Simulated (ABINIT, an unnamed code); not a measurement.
## Zr (Zirconium): vibrational entropy S against temperature, fitted and tested on a withheld row

System: Zr (Zirconium), 2 Zr in the cell, space group P6_3/mmc. Cell as run: a = 3.185, b = 3.185, c = 5.122 Å, angles 90.0, 90.0, 120.0°, 2 atoms.

Method: DFT PBEsol, scalar-relativistic, plane waves, PseudoDojo norm-conserving pseudopotentials (ABINIT 10.8.3). Settings shared by all rows: cutoff 29 Ha, 12×12×6 k-mesh, nonlocal form Legendre, Gaussian occupations, smearing width 0.01 Ha, 3×3×2 q-mesh, DOS mesh 16×16×9. The base run prints -0.47 GPa, mostly the error of a finite basis; the relaxation, with a smoothed and higher cutoff, had brought the cell to rest. These are harmonic frequencies at zero temperature: anharmonic shifts and linewidths and thermal expansion are left out. Electron-phonon sums were run after this but are left out, since no second program bore their λ out within 30 %; a λ that a log prints is not taken as a result. The cutoff lies under the value recommended for these files.

Harmonic thermodynamic functions per atom, summed over the density of states scaled to three modes an atom; melting is ignored.

Computed values, one withheld:

```csv
temperature (K),vibrational entropy S (J/mol-atom/K)
0,0.00
50,5.29
100,15.72
200,30.65
300,?
400,47.28
500,52.77
600,57.27
700,61.09
800,64.40
900,67.33
1000,69.95
```

What vibrational entropy S should the row at temperature = 300 K hold? Fit a suitable law to the other rows.

**Law.** At high temperature the harmonic entropy is S = 3R [ln(T/θ₀) + 1] + b/T², with kθ₀ the geometric mean of ħω, so S − 3R ln T is a straight line in 1/T² (3R = 24.943 J/(mol K), T in K). Only rows from 300 K up are used. In symbols, S − 3R ln T = c0 + c1 (10⁴/T²), with vibrational entropy S in J/mol-atom/K.

**Fit.** Least squares on 7 rows: the means are 0.026951 for 10⁴/T² and -102.293 for S − 3R ln T; the sums about the means are Sxx = 0.00210642 and Sxy = 0.00753119. So c1 = Sxy/Sxx = 3.5753 and c0 = -102.293 − c1 × 0.026951 = -102.39.

| temperature (K) | 10⁴/T² | S − 3R ln T | computed | fit | computed − fit |
| --- | --- | --- | --- | --- | --- |
| 400 | 0.0625 | -102.1675 | 47.28 | 47.281 | -0.001 |
| 500 | 0.04 | -102.2435 | 52.77 | 52.766 | 0.004 |
| 600 | 0.027778 | -102.2912 | 57.27 | 57.270 | 0.000 |
| 700 | 0.020408 | -102.3162 | 61.09 | 61.089 | 0.001 |
| 800 | 0.015625 | -102.3369 | 64.40 | 64.403 | -0.003 |
| 900 | 0.012346 | -102.3449 | 67.33 | 67.329 | 0.001 |
| 1000 | 0.01 | -102.3529 | 69.95 | 69.949 | 0.001 |

The intercept is 3R (1 − ln θ₀), so θ₀ = exp(1 − c0/3R) = 165 K, or 115 cm⁻¹.

**Prediction.** At temperature = 300 K, 10⁴/T² = 0.11111, the fit gives S − 3R ln T = -101.9927, so the law predicts 40.279 J/mol-atom/K. The computed value is 40.28 J/mol-atom/K, within one unit of its last digit of the prediction. The row lies beyond the fitted rows, so this is an extrapolation.

Wall times in the study that this comes from, which may hold more runs than are used here (ABINIT, PBEsol, Zr, 2 atoms, k-mesh 12×12×6, cutoff 29 Ha), on shared hosts:

| run | q-mesh | hardware | wall time |
| --- | --- | --- | --- |
| single point | – | 16 MPI ranks of Arm Neoverse V2 | 7.7 s |
| phonons by linear response | 3×3×2 | 16 MPI ranks of Arm Neoverse V2 | 12 min |
| phonon density of states | 3×3×2 | 1 thread of Arm Neoverse V2 | 0.58 s |

Each time is that of one step. Some steps read the files of earlier runs, which need not all be listed here.

[Host names and launcher messages were left out of these logs when they were recorded.]

[Logs are printed without paths, hosts, clocks, repeated set-up lines and the standing remarks that a program may print on its own settings, such as how far it seeks lower states.]

[Hosts, paths, dates, database ids (printed as entryN), source tags and the programs' standing remarks are cut or masked in the printed files.]
